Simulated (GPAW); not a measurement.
# Core-hole calculation of the Se K edge in Cs2Se (R-3m), part 2 of 3

Aim: the near-edge shape at the Se K edge of Cs2Se (R-3m), and what the core hole does to it.

GPAW 26.7.0; X-ray absorption from dipole matrix elements to empty bands, plane-wave PAW LDA.

So far. Step 2 (The field without a hole): The mesh shows a gap of 1.59 eV, so the hole is first treated in a charged cell, without the excited electron. Step 3 (Spectrum without a core hole, Se atom 3): Main maxima below 30 eV (height): 6.2 eV (1.67), 14.0 eV (1.06), 17.8 eV (0.99), 22.2 eV (0.93) and 28.4 eV (1.09). A K edge sees empty p states on the absorber.

## (5) Spectrum with FCH, Se atom 3

The holes are 6.0 Å apart. In GPAW the data set carries the hole's charge, so charge=0 means a charged cell and charge=-1 a neutral one. The excited electron is left out and a uniform background balances the charge. After the field has converged, empty bands are computed with the density fixed and the dipole matrix elements are summed.

File xas.py:

```python
import numpy as np
from ase import Atoms
from ase.parallel import parprint, paropen
from gpaw import GPAW, PW, FermiDirac, Mixer, MixerDif, setup_paths
from gpaw.test import gen
setup_paths.insert(0, '.')
gen('Se', name='fch1s', xcname='LDA', corehole=(1, 0, 1), write_xml=True)
from gpaw.mpi import world
world.barrier()

atoms = Atoms('Cs2Se',
    cell=[[0, -3.451338, 4.8714017],
     [2.98894639, 1.725669, 4.8714017],
     [-2.98894639, 1.725669, 4.8714017]],
    scaled_positions=[[0.25055012, 0.25055012, 0.25055012],
     [0.74944988, 0.74944988, 0.74944988],
     [0, 0, 0]],
    pbc=True)
atoms.calc = calc = GPAW(legacy_gpaw=True, mode=PW(430, force_complex_dtype=True), xc='LDA', setups={2: 'fch1s'},
    kpts={'size': (4, 4, 4), 'gamma': True}, occupations=FermiDirac(0.02),
    charge=0, mixer=Mixer(0.1, 5, 50), maxiter=150,
    convergence={'density': 0.0001, 'eigenstates': 1e-6}, txt='scf.txt')
energy = atoms.get_potential_energy() + calc.get_reference_energy()
ef = calc.get_fermi_level()
out = dict(energy=energy, fermi=ef, forces=atoms.get_forces().tolist())
parprint(f'all-electron energy {energy:.4f} eV, Fermi level {ef:.4f} eV')
ev = np.array([[calc.get_eigenvalues(k, s) for k in range(len(calc.get_ibz_k_points()))] for s in range(calc.get_number_of_spins())])
out['homo'], out['lumo'], out['counts'] = ev[ev < ef].max(), ev[ev > ef].min(), sorted(set((ev < ef).sum((0, 2)).tolist()))
out['filled'] = (ev[:, 0] < ef).sum(1).tolist()

from ase.units import Ha
from gpaw.xas import dipole_matrix_elements
nb = int(calc.get_number_of_electrons() / 2) + 93
top, nb = nb, nb + 8 + nb // 12
nscf = calc.fixed_density(kpts={'size': (4, 4, 4), 'gamma': True}, nbands=nb,
    convergence={'bands': top, 'eigenstates': 5e-3}, maxiter=60, txt='nscf.txt')
cell = atoms.cell.array
ops = [cell.T @ U.T @ np.linalg.inv(cell.T) for U in nscf.wfs.kd.symmetry.op_scc]
filled = [12]  # bands filled in the ground state, by spin
E = np.arange(-6, 34, 0.1)
fwhm = np.interp(E, [4, 25], [2.33, 3.5])
Y, X, zero, highest = 0, 0, 1e9, 1e9
for spin in range(nscf.get_number_of_spins()):
    wfs = nscf.wfs
    mine = wfs.bd.get_slice()  # this rank's bands
    A = dipole_matrix_elements(wfs.setups[2])
    eps = np.zeros((wfs.kd.nibzkpts, nb))
    d = np.zeros((3, A.shape[1], wfs.kd.nibzkpts, nb), complex)
    for kpt in wfs.kpt_u:
        if kpt.s == spin and 2 in kpt.P_ani:
            eps[kpt.k, mine] = kpt.eps_n * Ha
            d[:, :, kpt.k, mine] = (kpt.weight * wfs.nspins / 2) ** 0.5 * np.inner(A, kpt.P_ani[2])
    world.sum(eps)
    world.sum(d)
    T = np.einsum('amkn,bmkn->abkn', d, d.conj()).real
    T = sum(np.einsum('ai,ijkn,bj->abkn', R, T, R) for R in ops) / len(ops)
    empty = np.ones_like(eps, bool) & (np.arange(nb) >= filled[spin])
    zero, highest = min(zero, eps[empty].min()), min(highest, eps[:, top - 1].min())
    lines = [(eps, T, empty)] if spin == 0 else lines + [(eps, T, empty)]
for eps, T, empty in lines:
    f = np.einsum('aakn->akn', T).reshape(3, -1)
    x = eps.ravel() - zero
    w = np.interp(x, E, fwhm) / 2.35482
    g = np.exp(-0.5 * ((E[:, None] - x) / w) ** 2) / (w * (2 * np.pi) ** 0.5)
    Y = Y + (f * empty.ravel()) @ g.T
    X = X + (f * ~empty.ravel()) @ g.T
out.update(E=E.round(2).tolist(), xas=Y.tolist(), xes=X.tolist(), zero=zero, valid=highest - zero, nk=len(eps), nb=nb)
for i in range(0, len(E), 10):
    parprint(f'{E[i]:7.2f}', *(f'{v:10.3e}' for v in Y[:, i]))
import json
with paropen('out.json', 'w') as f:
    json.dump(out, f)
```

Started as:

```bash
OMP_NUM_THREADS=1 mpirun -n 4 gpaw python xas.py
```

Numbers of over 12 decimals in the logs are rounded to 6 here.

Output:

```text
Input parameters:
  convergence: {density: 0.0001,
                eigenstates: 1e-06}
  kpts: {gamma: True,
         size: (4, 4, 4)}
  maxiter: 150
  mixer: {backend: pulay,
          beta: 0.1,
          method: separate,
          nmaxold: 5,
          weight: 50}
  mode: {ecut: 430.0,
         force_complex_dtype: True,
         name: pw}
  occupations: {fixmagmom: False,
                name: fermi-dirac,
                width: 0.02}
  setups: {2: fch1s}

Initialize ...

[... PAW data sets ...]

Reference energy: -476604.521621  # eV

Spin-paired calculation

[... convergence settings ...]
Symmetries present (total): 4
  [... symmetry matrices ...]

64 k-points: 4 x 4 x 4 Monkhorst-Pack grid + [1/8,1/8,1/8]
24 k-points in the irreducible part of the Brillouin zone
       k-points in crystal coordinates                weights
   0:     0.00000000    0.00000000    0.00000000          1/64
   1:     0.00000000    0.25000000   -0.25000000          2/64
   2:     0.00000000    0.25000000    0.00000000          4/64
   3:     0.00000000    0.25000000    0.25000000          2/64
   4:     0.00000000    0.50000000    0.00000000          2/64
   5:     0.00000000    0.50000000    0.25000000          4/64
   6:     0.00000000    0.50000000    0.50000000          1/64
   7:     0.25000000   -0.25000000   -0.25000000          2/64
   8:     0.25000000    0.00000000   -0.25000000          4/64
   9:     0.25000000    0.00000000    0.00000000          2/64
          ...
  23:     0.50000000    0.50000000    0.50000000          1/64

Wave functions: Plane wave expansion
  Cutoff energy: 430.000 eV
  Number of coefficients (min, max): 3026, 3101
  Pulay-stress correction: 0.000000 eV/Ang^3 (de/decut=0.000000)
  Using FFTW library
  Wavefunction extrapolation:
    Improved wavefunction reuse through dual PAW basis

Occupation numbers: Fermi-Dirac:
  width: 0.0200  # eV

Eigensolver
   Davidson(niter=2)

Densities:
  Coarse grid: 30*30*30 grid
  Fine grid: 60*60*60 grid
  Total Charge: 1.000000

Density mixing:
  Method: separate
  Backend: pulay
  Linear mixing parameter: 0.1
  old densities: 5
  Width of damping distribution: 1.1
  Damping of long wavelength oscillations: 50

[... Hamiltonian set-up ...]
Number of atoms: 3
Number of atomic orbitals: 14
Number of bands in calculation: 14
Number of valence electrons: 24
Bands to converge: occupied

... initialized

Initializing position-dependent things.

Density initialized from atomic densities
Creating initial wave functions:
  14 bands from LCAO basis set

       Cs

       Cs

       Se

Atomic positions and initial magnetic moments

Positions:
   0 Cs    -0.000000   -0.000000    3.661591    ( 0.0000,  0.0000,  0.0000)
   1 Cs     0.000000   -0.000000   10.952614    ( 0.0000,  0.0000,  0.0000)
   2 Se     0.000000    0.000000    0.000000    ( 0.0000,  0.0000,  0.0000)

Unit cell:
           periodic     x           y           z      points  spacing
  1. axis:    yes    0.000000   -3.451338    4.871402    30     0.1627
  2. axis:    yes    2.988946    1.725669    4.871402    30     0.1627
  3. axis:    yes   -2.988946    1.725669    4.871402    30     0.1627

  Lengths:   5.970116   5.970116   5.970116
  Angles:   60.086196  60.086196  60.086196

Effective grid spacing dv^(1/3) = 0.1774

iter:   1   -33.014630
iter:   2   -30.508768   -1.89  -0.78
iter:   3   -25.677606   -0.64  -0.85
iter:   4   -26.164242   -1.64  -1.23
iter:   5   -25.469074   -1.48  -1.23
iter:   6   -25.483964   -2.44  -1.99
iter:   7   -25.480257   -2.62  -1.87
iter:   8   -25.469668   -3.27  -2.20
iter:   9   -25.469755c  -4.39  -2.70
iter:  10   -25.470492c  -4.27  -2.69
iter:  11   -25.469921c  -4.64  -2.75
iter:  12   -25.469845c  -4.81  -3.07
iter:  13   -25.469826c  -5.65  -3.36
iter:  14   -25.469827c  -6.43c -3.86
iter:  15   -25.469826c  -6.69c -3.85
iter:  16   -25.469826c  -7.44c -4.06c

Converged after 16 iterations.

Dipole moment: (0.000000, 0.000000, -0.000000) |e|*Ang

Energy contributions relative to reference atoms: (reference = -476604.521621)

Kinetic:         -1.493156
Potential:      -12.271496
External:        +0.000000
XC:             -11.521076
Entropy (-ST):   -0.000000
Local:           -0.184099
SIC:             +0.000000
--------------------------
Free energy:    -25.469826
Extrapolated:   -25.469826

Showing only first 2 kpts
 Kpt  Band  Eigenvalues  Occupancy
  0    10      0.74647    2.00000
  0    11      0.74747    2.00000
  0    12      4.74773    0.00000
  0    13      8.01265    0.00000

  1    10      0.90149    2.00000
  1    11      0.91094    2.00000
  1    12      6.10311    0.00000
[...]
Fermi level: 1.62926

Gap: 3.685 eV
Transition (v -> c):
  (s=0, k=21, n=11, [0.50, 0.50, 0.00]) -> (s=0, k=0, n=12, [0.00, 0.00, 0.00])
Direct/indirect transitions are different
Direct gap: 4.000 eV
Transition at: (s=0, k=0, n=11, [0.00, 0.00, 0.00])

Forces in eV/Ang:
  0 Cs    0.00000    0.00000   -0.00787
  1 Cs    0.00000   -0.00000    0.00787
  2 Se    0.00000    0.00000    0.00000
Scalar-relativistic atomic LDA calculation for Se (Selenium, Z=34)
Core hole in 1s state (1s occupation: 1.0)
600 radial gridpoints.
|------------------------------------------------|
|------------------------------------------------|
[... the atom generator's iteration count ...]

Energy contributions:
-------------------------
Kinetic:    +1992.176532
XC:           -74.936171
Potential:  -3877.301897
-------------------------
Total:      -1960.061536

state      eigenvalue         ekin         rmax
-----------------------------------------------
1s^1.0 :  -473.814066   594.491378        0.029
2s^2.0 :   -62.777713   119.273514        0.162
2p^6.0 :   -56.419235   117.661311        0.128
3s^2.0 :    -8.945456    28.579454        0.490
3p^6.0 :    -6.765340    26.386029        0.482
3d^10.0:    -2.900021    21.587394        0.429
4s^2.0 :    -1.105925     4.504829        1.414
4p^4.0 :    -0.649487     3.202895        1.619
-----------------------------------------------
(units: Bohr and Hartree)

Generating PAW setup
Kinetic energy of the core from tauc = 1992.701230
Cutoffs:
rc(s)=1.600
rc(p)=1.900
rc(d)=1.600
rc(vbar)=1.440
rc(comp)=1.600
rc(nct)=1.900

Kinetic energy of the core states: 1970.355293
Charge: 1.0
Core electrons: 27.0
Valence electrons: 6.0
Pseudo-core charge: 0.688517
Shape function alpha=3.906
Pseudo-electron charge 7.123653
state    eigenvalue         norm
--------------------------------
4s(2) :    -1.105925     1.147115
*s    :    -0.105925
4p(4) :    -0.649487     1.035227
*p    :     0.350513
*d    :     0.000000
--------------------------------

Diagonalizing with gridspacing h=0.050

state   all-electron     PAW
-------------------------------
4s:      -1.105925    -1.106630
4p:      -0.649487    -0.650084
*d:                   -0.134651
*f:                   -0.017877
-------------------------------
all-electron energy -476629.9914 eV, Fermi level 1.6293 eV
[...]
31.00  8.880e-08  8.880e-08  8.877e-08
  32.00  8.661e-08  8.661e-08  8.642e-08
  33.00  8.713e-08  8.713e-08  8.679e-08
```

The job ended after 22 s (4 MPI ranks of Intel Xeon Platinum 8559C (Emerald Rapids), shared host; peak memory 0.28 GiB; 89 s of CPU time).

The Se K spectrum, Se atom 3, full core hole (charged cell) (energy from the lowest empty level; intensity scaled to a mean of 1 over the first 20 eV):

```tsv
E (eV)	intensity
-2.0	0.00
-1.4	0.01
-0.8	0.03
-0.2	0.09
0.4	0.21
1.0	0.39
1.6	0.60
2.2	0.81
2.8	1.00
3.4	1.17
4.0	1.33
4.6	1.50
5.2	1.64
5.8	1.64
6.4	1.46
7.0	1.17
7.6	0.94
8.2	0.84
8.8	0.83
9.4	0.84
10.0	0.84
10.6	0.84
11.2	0.86
11.8	0.92
12.4	1.02
13.0	1.10
13.6	1.13
14.2	1.10
14.8	1.03
15.4	0.97
16.0	0.97
16.6	0.99
17.2	1.02
17.8	1.01
18.4	0.97
19.0	0.93
19.6	0.91
20.2	0.93
20.8	0.97
21.4	1.01
22.0	1.03
22.6	1.01
23.2	0.97
23.8	0.94
24.4	0.94
25.0	0.98
25.6	1.04
26.2	1.11
26.8	1.16
27.4	1.19
28.0	1.20
28.6	1.20
29.2	1.17
29.8	1.14
30.4	1.10
31.0	1.06
31.6	1.04
```

Main maxima below 30 eV (height): 5.6 eV (1.66), 13.6 eV (1.13), 17.4 eV (1.02), 22.0 eV (1.03) and 28.0 eV (1.20). 

## (6) Excitation energy, Se atom 3

With the excited electron kept in the cell the system stays neutral, and the energy difference is an excitation energy by itself. In a small cell that electron takes up a good share of the lowest empty band, or all of one, which shifts the value from the true onset.

Changed against the first core-hole run: core hole to XCH, with the smearing that suits a partly filled band.

File scf.py:

```python
import numpy as np
from ase import Atoms
from ase.parallel import parprint, paropen
from gpaw import GPAW, PW, FermiDirac, Mixer, MixerDif, setup_paths
from gpaw.test import gen
setup_paths.insert(0, '.')
gen('Se', name='fch1s', xcname='LDA', corehole=(1, 0, 1), write_xml=True)
from gpaw.mpi import world
world.barrier()

atoms = Atoms('Cs2Se',
    cell=[[0, -3.451338, 4.8714017],
     [2.98894639, 1.725669, 4.8714017],
     [-2.98894639, 1.725669, 4.8714017]],
    scaled_positions=[[0.25055012, 0.25055012, 0.25055012],
     [0.74944988, 0.74944988, 0.74944988],
     [0, 0, 0]],
    pbc=True)
atoms.calc = calc = GPAW(legacy_gpaw=True, mode=PW(430, force_complex_dtype=True), xc='LDA', setups={2: 'fch1s'},
    kpts={'size': (4, 4, 4), 'gamma': True}, occupations=FermiDirac(0.04),
    charge=-1, mixer=Mixer(0.1, 5, 50), maxiter=150,
    convergence={'density': 0.0001, 'eigenstates': 1e-6}, txt='scf.txt')
energy = atoms.get_potential_energy() + calc.get_reference_energy()
ef = calc.get_fermi_level()
out = dict(energy=energy, fermi=ef, forces=atoms.get_forces().tolist())
parprint(f'all-electron energy {energy:.4f} eV, Fermi level {ef:.4f} eV')
ev = np.array([[calc.get_eigenvalues(k, s) for k in range(len(calc.get_ibz_k_points()))] for s in range(calc.get_number_of_spins())])
out['homo'], out['lumo'], out['counts'] = ev[ev < ef].max(), ev[ev > ef].min(), sorted(set((ev < ef).sum((0, 2)).tolist()))
out['filled'] = (ev[:, 0] < ef).sum(1).tolist()
import json
with paropen('out.json', 'w') as f:
    json.dump(out, f)
```

Started as:

```bash
OMP_NUM_THREADS=1 mpirun -n 4 gpaw python scf.py
```

Output:

```text
Input parameters:
  charge: -1
  convergence: {density: 0.0001,
                eigenstates: 1e-06}
  kpts: {gamma: True,
         size: (4, 4, 4)}
  maxiter: 150
  mixer: {backend: pulay,
          beta: 0.1,
          method: separate,
          nmaxold: 5,
          weight: 50}
  mode: {ecut: 430.0,
         force_complex_dtype: True,
         name: pw}
  occupations: {fixmagmom: False,
[...]
4s(2) :    -1.105925     1.147115
*s    :    -0.105925
4p(4) :    -0.649487     1.035227
*p    :     0.350513
*d    :     0.000000
--------------------------------

Diagonalizing with gridspacing h=0.050

state   all-electron     PAW
-------------------------------
4s:      -1.105925    -1.106630
4p:      -0.649487    -0.650084
*d:                   -0.134651
*f:                   -0.017877
-------------------------------
all-electron energy -476624.5339 eV, Fermi level 5.4564 eV
[key lines of the parts left out:]
Converged after 16 iterations.
Dipole moment: (0.000000, 0.000000, -0.000000) |e|*Ang
Free energy:    -20.026597
Fermi level: 5.45636
```

Elapsed: 7 s, on 4 MPI ranks; peak memory 0.19 GiB; 27 s of CPU time.

## (7) Spectrum with HCH, Se atom 3

The holes are 6.0 Å apart. The data set carries half a charge, which charge=0 leaves uncompensated but for the background. Half a hole is Slater's transition state, a compromise that weakens the attraction. After the field has converged, empty bands are computed with the density fixed and the dipole matrix elements are summed.

Changed against the first core-hole run: core hole from full to half.

Edit xas.py of step 5 so:

```diff
@@ -6,3 +6,3 @@
 setup_paths.insert(0, '.')
-gen('Se', name='fch1s', xcname='LDA', corehole=(1, 0, 1), write_xml=True)
+gen('Se', name='hch1s', xcname='LDA', corehole=(1, 0, 0.5), write_xml=True)
 from gpaw.mpi import world
@@ -18,3 +18,3 @@
     pbc=True)
-atoms.calc = calc = GPAW(legacy_gpaw=True, mode=PW(430, force_complex_dtype=True), xc='LDA', setups={2: 'fch1s'},
+atoms.calc = calc = GPAW(legacy_gpaw=True, mode=PW(430, force_complex_dtype=True), xc='LDA', setups={2: 'hch1s'},
     kpts={'size': (4, 4, 4), 'gamma': True}, occupations=FermiDirac(0.02),
```

Started as:

```bash
OMP_NUM_THREADS=1 mpirun -n 4 gpaw python xas.py
```

Output:

```text
Input parameters:
  convergence: {density: 0.0001,
                eigenstates: 1e-06}
  kpts: {gamma: True,
         size: (4, 4, 4)}
  maxiter: 150
  mixer: {backend: pulay,
          beta: 0.1,
          method: separate,
          nmaxold: 5,
          weight: 50}
  mode: {ecut: 430.0,
         force_complex_dtype: True,
         name: pw}
  occupations: {fixmagmom: False,
                name: fermi-dirac,
[...]
*p    :     0.565713
*d    :     0.000000
--------------------------------

Diagonalizing with gridspacing h=0.050

state   all-electron     PAW
-------------------------------
4s:      -0.862004    -0.862635
4p:      -0.434287    -0.434773
*d:                   -0.025418
*f:                    0.030211
-------------------------------
all-electron energy -483013.5602 eV, Fermi level 2.6467 eV
[...]
32.00  9.166e-08  9.166e-08  9.146e-08
  33.00  9.206e-08  9.207e-08  9.173e-08
[key lines of the parts left out:]
Converged after 20 iterations.
Dipole moment: (0.000000, 0.000000, -0.000000) |e|*Ang
Free energy:    -16.163443
Fermi level: 2.64669
```

Wall time 23 s (4 MPI ranks); peak memory 0.28 GiB; 92 s of CPU time.

```tsv
E (eV)	first run	this run
-2.0	0.00	0.00
-1.0	0.02	0.02
0.0	0.12	0.13
1.0	0.39	0.40
2.0	0.75	0.74
3.0	1.06	1.04
4.0	1.33	1.27
5.0	1.60	1.53
6.0	1.60	1.67
7.0	1.17	1.35
8.0	0.86	0.99
9.0	0.83	0.88
10.0	0.84	0.85
11.0	0.85	0.82
12.0	0.95	0.89
13.0	1.10	1.04
14.0	1.12	1.09
15.0	1.00	1.00
16.0	0.97	0.94
17.0	1.01	0.99
18.0	1.00	0.99
19.0	0.93	0.91
20.0	0.92	0.87
21.0	0.98	0.92
22.0	1.03	0.97
23.0	0.98	0.94
24.0	0.94	0.88
25.0	0.98	0.90
26.0	1.08	1.00
27.0	1.17	1.10
28.0	1.20	1.14
29.0	1.18	1.13
30.0	1.13	1.09
31.0	1.06	1.04
32.0	1.04	1.01
```

The scaled spectrum changes by 6 % r.m.s. The highest intensity below 24 eV goes from 5.6 eV (1.66) to 5.8 eV (1.67).

(Part 2 of 3 ends here.)

[Banner, clock and machine lines of the logs are left out without a mark of their own.]

[Logs are printed without paths, hosts, clocks, repeated set-up lines and the standing remarks that a program may print on its own settings, such as how far it seeks lower states.]

[Hosts, paths, dates, database ids (printed as entryN), source tags and the programs' standing remarks are cut or masked in the printed files.]

[Lists of maxima count a maximum above −3 eV only where it reaches 4 % of the highest in the window and stands out from its surroundings by 2 % of it (1.5 % where it reaches 55 %); shoulders and weaker maxima are passed over, and of the rest the first, up to two pre-edge ones and the few strongest are named.]
